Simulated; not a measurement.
**Sensitivity of the G0W0 gap of LiBH4 (Ama2)**

A base run on LiBH4 (Ama2), then changed inputs.

Program: an electronic-structure code. Level of theory: G0W0 on PBE, plane waves, PAW. Results are calculated unless marked as measured.

**1. The structure**

The structure is orthorhombic, space group Ama2 (No. 40). Conventional cell: a = 6.395 Å, b = 5.632 Å, c = 5.579 Å, α = 90.00°, β = 90.00°, γ = 90.00°. Nearest to Li lie 8 H at 2.04 to 2.24 Å and 4 B at 2.52 to 2.58 Å. B has 4 H at 1.22 to 1.23 Å and 4 Li at 2.52 to 2.58 Å nearest. Nearest to H lie 1 B at 1.23 Å and 3 H at 1.98 to 2.03 Å and 1 Li at 2.09 Å. H has 1 B at 1.22 Å nearest. Nearest to H lie 1 B at 1.22 Å and 4 H at 1.92 to 2.06 Å and 2 Li at 2.04 Å. Farther neighbours are not listed.

The cell and positions are those that the Materials Project relaxed with its own functionals (PBE, PBE+U or r2SCAN), kept fixed. The default PAW set here is soft_2. Its files were made with PBE.

**2. The base run: 2×4×4 mesh, 194 empty bands, screening to 90 eV**

Now the one-shot GW correction: screening in the RPA, then the self-energy of the levels asked for.

Contents of input.yaml:

```yaml
crystal:
  lattice:
    - [6.395167, 0.0, 0.0]
    - [0.0, 2.815843, 2.789496]
    - [0.0, -2.815843, 2.789496]
  atoms:
    - { symbol: Li, position: [0.5, 0.005481, 0.005481] }
    - { symbol: Li, position: [0.0, 0.005481, 0.005481] }
    - { symbol: B, position: [0.75, 0.514749, 0.981264] }
    - { symbol: B, position: [0.25, 0.981264, 0.514749] }
    - { symbol: H, position: [0.594836, 0.52733, 0.163225] }
    - { symbol: H, position: [0.405164, 0.163225, 0.52733] }
    - { symbol: H, position: [0.905164, 0.52733, 0.163225] }
    - { symbol: H, position: [0.094836, 0.163225, 0.52733] }
    - { symbol: H, position: [0.75, 0.738911, 0.773245] }
    - { symbol: H, position: [0.25, 0.773245, 0.738911] }
    - { symbol: H, position: [0.75, 0.256414, 0.810946] }
    - { symbol: H, position: [0.25, 0.810946, 0.256414] }
kpoints:
  mp_grid: { grid: [2, 4, 4] }
hamiltonian:
  xc: pbe
scf:
  occupations: { method: fixed }
gw:
  n_empty_bands: 194
  ecut_chi: 90
  qp_bands: [v4, c4]
  qp_kpoints: band_edges
  screening: { model: contour_deformation }
```

Started as:

```console
> dft run input.yaml --threads 3 --pin off --max-ram 64512MiB --backend cuda --events-out ev --progress --plain --runs-dir out --devices 1 --max-vram 24GiB  # rebuilt from the run's record
```

Numbers of over 12 decimals in the logs are rounded to 6 here.

Log:

```text
GPUs: using 1 of 1 available (devices: 1).
Engine: dft, x86_64-unknown-linux-gnu
Pseudopotentials: kind: paw
Pseudopotential: Li, paw, valence charge 3, recommended cutoff 420 eV (normal), Li.paw
Pseudopotential: B, paw, valence charge 3, recommended cutoff 420 eV (normal), B.paw
Pseudopotential: H, paw, valence charge 1, recommended cutoff 420 eV (normal), H.paw
Functional definition: PBE
  parameter kappa = 0.804
  parameter beta = 0.066725
  exchange = pbe_x(kappa = kappa, mu = beta*pi^2/3)
  correlation = pbe_c(beta = beta)
device memory: the entry about to start is reckoned to put 0.7 GiB on a device that reports 62.4 GiB free (of which the cap on the GPU budget leaves the run 24.0 GiB)
GPU FFT provider: cuFFT
GPU libraries: cuBLAS 13.8.2, cuFFT 12.4.0, cuSOLVER 12.3.4
Crystal: 12 atoms, lattice volume = 100.465 Å³
Basis set: ecut = 420 eV, 1981 PW (Γ)
Bands: 22, of which v1, the nominal top of the filled ones, is band 10 counted from 1 (9 counted from 0)
Symmetry: 4 space group operations
Space group: Ama2 (ITA 40), of the structure as read, at distance tolerance 4.6e-5 Å
k-points: 14 of 32 (time reversal used)
Non-local potential: Li, projectors of the file, l = 0: 3, l = 1: 2, l = 2: 1
Non-local potential: B, projectors of the file, l = 0: 2, l = 1: 2, l = 2: 1
Non-local potential: H, projectors of the file, l = 0: 2, l = 1: 1
PAW form: soft (Blöchl's): semilocal exchange-correlation on the pseudo side does not see the compensation charge
PAW one-centre angular grid: Li, 110 points (default); XC on 64 Gauss nodes
PAW one-centre angular grid: B, 110 points (default); XC on 64 Gauss nodes
PAW one-centre angular grid: H, 110 points (default); XC on 64 Gauss nodes
Initial density: superposition of atomic densities (neutral atoms: chi_scale 0, normalization atom), corrected by the library's trained network
Initial wavefunctions: pseudopotential atomic-orbital guess
GPU buffer pool allocated for 32805 grid points (all kernels)
GPU transforms: local potential and band sums: pruned to the plane-wave sphere, on 45×27×27
Functional: x = pbe(κ = 0.804, μ = 0.219515), c = pbe(β = 0.066725)
SCF iter   1: F=—  HF=-851.973997 eV  |F-HF|=—  |Δ(HF+E_count)|=         —  Δρ=1.08e-3  dr2=7.92e-4  ethr=1.77e-3  ⟨swp⟩=4.6  Hψ=1343  notcnv=0  defer=129
preconditioner: auto → none  [insulator: Δε(μ)=5.425 eV  Ē_g=12.750 eV  n_scr=16 (ndim 8)  ℏωp=14.8 eV  f_vac=0.017  ε∞_Penn≈2.4]
SCF iter   2: F=—  HF=-851.974473 eV  |F-HF|=—  |Δ(HF+E_count)|=   4.76e-4  Δρ=4.89e-4  dr2=1.44e-4  ethr=3.96e-6  ⟨swp⟩=3.0  Hψ=588  notcnv=0  defer=140
SCF iter   3: F=—  HF=-851.974729 eV  |F-HF|=—  |Δ(HF+E_count)|=   2.56e-4  Δρ=1.27e-4  dr2=1.54e-5  ethr=7.20e-7  ⟨swp⟩=2.0  Hψ=392  notcnv=0  defer=140
[...]
--- Per-component energies (eV) ---
  E_band       = -255.042980
  E_kinetic    = 254.976171
  E_local      = -568.654131  (includes V_loc(G=0)·N_el)
  E_nonlocal   = -30.750375
  E_hartree    = 162.384006
  E_xc         = -159.406924
  E_vxc        = -198.724404  (∫ρ·V_xc dr)
  E_paw        = -203.947533  (= ΣΔE_a)
  E_vpaw       = -36.647926  (= ΣTr[D̂ρ^β])
  E_aug_tail   = -0.010420  (compensation charges beyond the density's cutoff)
  E_ewald      = -306.565537
  E_smearing   = -0.000000  (= −TS)
  E_closure    = -0.000000  (closes the sum)
  Σ components = -851.974743   (vs F -851.974743, Δ=0.00e0)
--- Band table (eV; the first three rows and the last of 14) ---
  k-point 0: bands = [... 6 lower, -2.9118, -2.3305, -2.2564, -2.1805, 4.2108, 5.2121, 6.4673, 6.6497, ... 8 higher]
  k-point 1: bands = [... 6 lower, -3.1987, -2.5932, -2.5786, -2.1011, 4.8290, 5.9316, 6.3737, 7.0679, ... 8 higher]
  k-point 2: bands = [... 6 lower, -3.6539, -3.0313, -2.3852, -2.1128, 5.6223, 6.2153, 6.3263, 6.4707, ... 8 higher]
  k-point 13: bands = [... 6 lower, -3.5633, -3.5633, -3.0311, -3.0311, 4.1153, 4.1153, 6.6772, 6.6772, ... 8 higher]
--- G₀W₀: contour deformation, 5 samples at zero and on the imaginary axis and 1 off it, 32 q-points, 194 empty bands' worth ---
  eigenvalues of the whole cell's RPA ε∞ on this k-mesh (on a slab, of 1 + 4πα/V) = 2.4097, 2.4149, 2.4174; static W/v taken at q = 0 is 0.414236
  gw.qp_kpoints: band_edges: 11 of 14 stored k-points solved, in 1 pass; an edge of the gap read off the rows below is read off those points alone
    valence top: of the k-points left out ik 4 came nearest to being solved in a further pass, in band 10 (counted from 1, as in the quasiparticle table): it holds the edge there only if its correction is more favourable than any solved in that band by at least 0.507 eV; those differ by 0.139 eV
    conduction bottom: of the k-points left out ik 4 came nearest to being solved in a further pass, in band 11 (counted from 1, as in the quasiparticle table): it holds the edge there only if its correction is more favourable than any solved in that band by at least 0.795 eV; those differ by 0.245 eV
    ik  band        ε_KS         Σx   Σc(E_QP)       V_xc       Z   E_QP_lin       E_QP  E_QP is
     0     7     -2.9118   -16.9894     2.5733   -12.5489  0.7985    -4.8205    -4.7790  root
     0     8     -2.3305   -17.1758     2.3643   -13.0101  0.8041    -4.1666    -4.1319  root
     0     9     -2.2564   -17.1484     2.3360   -13.0458  0.8049    -4.0556    -4.0230  root
     0    10     -2.1805   -17.0884     2.3143   -13.0147  0.8052    -3.9721    -3.9399  root
     0    11      4.2108    -3.8435    -3.2351    -7.9814  0.8481     5.1197     5.1135  root
     0    12      5.2121    -4.8624    -3.4848    -9.3235  0.8377     6.1966     6.1884  root
     0    13      6.4673    -3.8837    -3.5039    -8.4711  0.8434     7.5610     7.5508  root
     0    14      6.6497    -3.5191    -3.6034    -8.3622  0.8426     7.9033     7.8894  root
[...]
13    11      4.1153    -3.7332    -3.1040    -7.6560  0.8491     4.9392     4.9341  root
    13    12      4.1153    -3.7332    -3.1040    -7.6560  0.8491     4.9392     4.9341  root
    13    13      6.6772    -3.6199    -3.4668    -8.0945  0.8413     7.6942     7.6850  root
    13    14      6.6772    -3.6199    -3.4668    -8.0945  0.8413     7.6942     7.6850  root
[key lines of the parts left out:]
SCF converged after 6 iterations
Free energy (F): -851.974743 eV
Fermi energy:    -2.101070 eV
```

The job ended after 12 s (1 × NVIDIA H100 80GB HBM3 (shared by 3 runs) with 3 threads of AMD EPYC 7R13 (Zen 3), shared host; peak memory 1.2 GiB; 17 s of CPU time).

This step gave:

* bands summed: 204
* RPA ε∞ on this mesh (eigenvalues): 2.410, 2.415, 2.417
* plane waves in the screening matrix: 189
* q-points in the mesh: 32
* G0W0 gap on the mesh: 7.911 eV
* k of the valence top: 0, 0, 0.25
* k of the conduction bottom: 0, -0.5, -0.5
* starting gap on the mesh: 5.416 eV
* Z at the valence top: 0.8049
* Z at the conduction bottom: 0.8540
* least direct G0W0 gap on the computed points: 8.824 eV

The gap on the mesh goes from 5.42 eV to 7.91 eV, a correction of +2.49 eV. Between the two edge states, bare exchange in place of the xc potential would open the gap by 7.85 eV, and correlation takes back 5.36 eV.

**3. Variant: coarser q mesh**

Changes to input.yaml since step 2:

```diff
@@ -25,4 +25,4 @@
 gw:
-  n_empty_bands: 194
-  ecut_chi: 90
+  n_empty_bands: 228
+  ecut_chi: 100
   qp_bands: [v4, c4]
@@ -30 +30,2 @@
   screening: { model: contour_deformation }
+  q_mesh: [1, 2, 2]
```

Log:

```text
GPUs: using 1 of 1 available (devices: 1).
[...]
GPU FFT provider: cuFFT
GPU libraries: cuBLAS 13.8.2, cuFFT 12.4.0, cuSOLVER 12.3.4
Crystal: 12 atoms, lattice volume = 100.465 Å³
Basis set: ecut = 420 eV, 1981 PW (Γ)
Bands: 22, of which v1, the nominal top of the filled ones, is band 10 counted from 1 (9 counted from 0)
Symmetry: 4 space group operations
[...]
k-points: 14 of 32 (time reversal used)
[...]
GPU buffer pool allocated for 32805 grid points (all kernels)
[...]
SCF iter   1: F=—  HF=-851.973997 eV  |F-HF|=—  |Δ(HF+E_count)|=         —  Δρ=1.08e-3  dr2=7.92e-4  ethr=1.77e-3  ⟨swp⟩=4.6  Hψ=1343  notcnv=0  defer=129
[...]
SCF iter   6: F=-851.974743 eV  HF=-851.974743 eV  |F-HF|=1.07e-9  |Δ(HF+E_count)|=   4.92e-8  Δρ=7.25e-7  dr2=3.76e-10  ethr=6.06e-11  ⟨swp⟩=6.4  Hψ=1622  notcnv=0
SCF 1 converged in 6 iterations: F = -851.974743 eV  dr2 = 3.76e-10
[...]
NSCF: frozen V_eff on 14 k-points, pencils in batches of 32, up to order 88
[...]
NSCF: frozen V_eff on 14 k-points
G₀W₀ screening: q 1/3
[... further progress lines ...]
[...]
SCF converged after 6 iterations
Free energy (F): -851.974743 eV
[...]
Internal energy: -851.974743 eV  (E = F + TS)
E sigma→0 (E₀):  -851.974743 eV
Fermi energy:    -2.101070 eV
[...]
--- Band table (eV; the first three rows and the last of 14) ---
  k-point 0: bands = [... 6 lower, -2.9118, -2.3305, -2.2564, -2.1805, 4.2108, 5.2121, 6.4673, 6.6497, ... 8 higher]
  k-point 1: bands = [... 6 lower, -3.1987, -2.5932, -2.5786, -2.1011, 4.8290, 5.9316, 6.3737, 7.0679, ... 8 higher]
  k-point 2: bands = [... 6 lower, -3.6539, -3.0313, -2.3852, -2.1128, 5.6223, 6.2153, 6.3263, 6.4707, ... 8 higher]
  k-point 13: bands = [... 6 lower, -3.5633, -3.5633, -3.0311, -3.0311, 4.1153, 4.1153, 6.6772, 6.6772, ... 8 higher]
[...]
0     7     -2.9118   -17.1924     2.6871   -12.5489  0.7943    -4.9165    -4.8683  root
     0     8     -2.3305   -17.3666     2.4800   -13.0101  0.7989    -4.2472    -4.2070  root
     0     9     -2.2564   -17.4756     2.5289   -13.0458  0.7993    -4.1985    -4.1574  root
     0    10     -2.1805   -17.4229     2.5133   -13.0147  0.7995    -4.1164    -4.0755  root
     0    11      4.2108    -3.5834    -3.4754    -7.9814  0.8404     5.1407     5.1333  root
     0    12      5.2121    -4.6836    -3.6741    -9.3235  0.8310     6.1868     6.1779  root
     0    13      6.4673    -3.6686    -3.7136    -8.4711  0.8366     7.5676     7.5562  root
     0    14      6.6497    -3.4180    -3.7556    -8.3622  0.8369     7.8519     7.8382  root
[...]
13    11      4.1153    -3.6019    -3.2670    -7.6560  0.8433     4.9074     4.9023  root
    13    12      4.1153    -3.6019    -3.2670    -7.6560  0.8433     4.9074     4.9023  root
    13    13      6.6772    -3.5118    -3.6220    -8.0945  0.8355     7.6469     7.6379  root
    13    14      6.6772    -3.5118    -3.6220    -8.0945  0.8355     7.6469     7.6379  root
```

Elapsed: 5.9 s, on 1 × NVIDIA H100 80GB HBM3 (shared by 3 runs) with 3 threads; peak memory 1.2 GiB.

Against the base:

| setting | base | variant |
| --- | --- | --- |
| empty bands | 194 | 228 |
| screening cutoff (eV) | 90 | 100 |
| q mesh | - | [1, 2, 2] |

| quantity | variant | base |
| --- | --- | --- |
| starting gap on the mesh | 5.416 | 5.416 |
| G0W0 gap on the mesh | 8.018 | 7.911 |
| least direct G0W0 gap on the computed points | 8.888 | 8.824 |
| Z at the valence top | 0.799 | 0.805 |
| Z at the conduction bottom | 0.846 | 0.854 |

**4. Results**

- base: 7.91 eV, 12 s
- coarser q mesh: 8.02 eV, 5.9 s

In words: Coarser q mesh: the gap moves by +0.11 eV and the time by a factor of 0.50; such settings are too crude to quote. The variant differs from the base in empty bands, screening cutoff and q mesh together, so the change can't be laid to one of them. All runs here use a coarse mesh and modest cutoffs; they test settings and are not final values. The 2×4×4 mesh is coarse for this cell (its supercell is 13 Å along the shortest edge). The RPA ε∞ on it, from the PBE start, is 2.41 and 2.42; such meshes misread the long-range screening, most where the gap is narrow.

[Paths, hosts, dates, memory and timing lines, banners, echoed tables and standing remarks are left out of the program output.]

[Logs are printed without paths, hosts, clocks, repeated set-up lines and the standing remarks that a program may print on its own settings, such as how far it seeks lower states.]

[Runs of the session that timed out or met a known fault of the program may be left out.]

[Cells called generated may have been cut or substituted from an entry of the Crystallography Open Database or the Materials Project.]

[Hosts, paths, dates, database ids (printed as entryN), source tags and the programs' standing remarks are cut or masked in the printed files.]
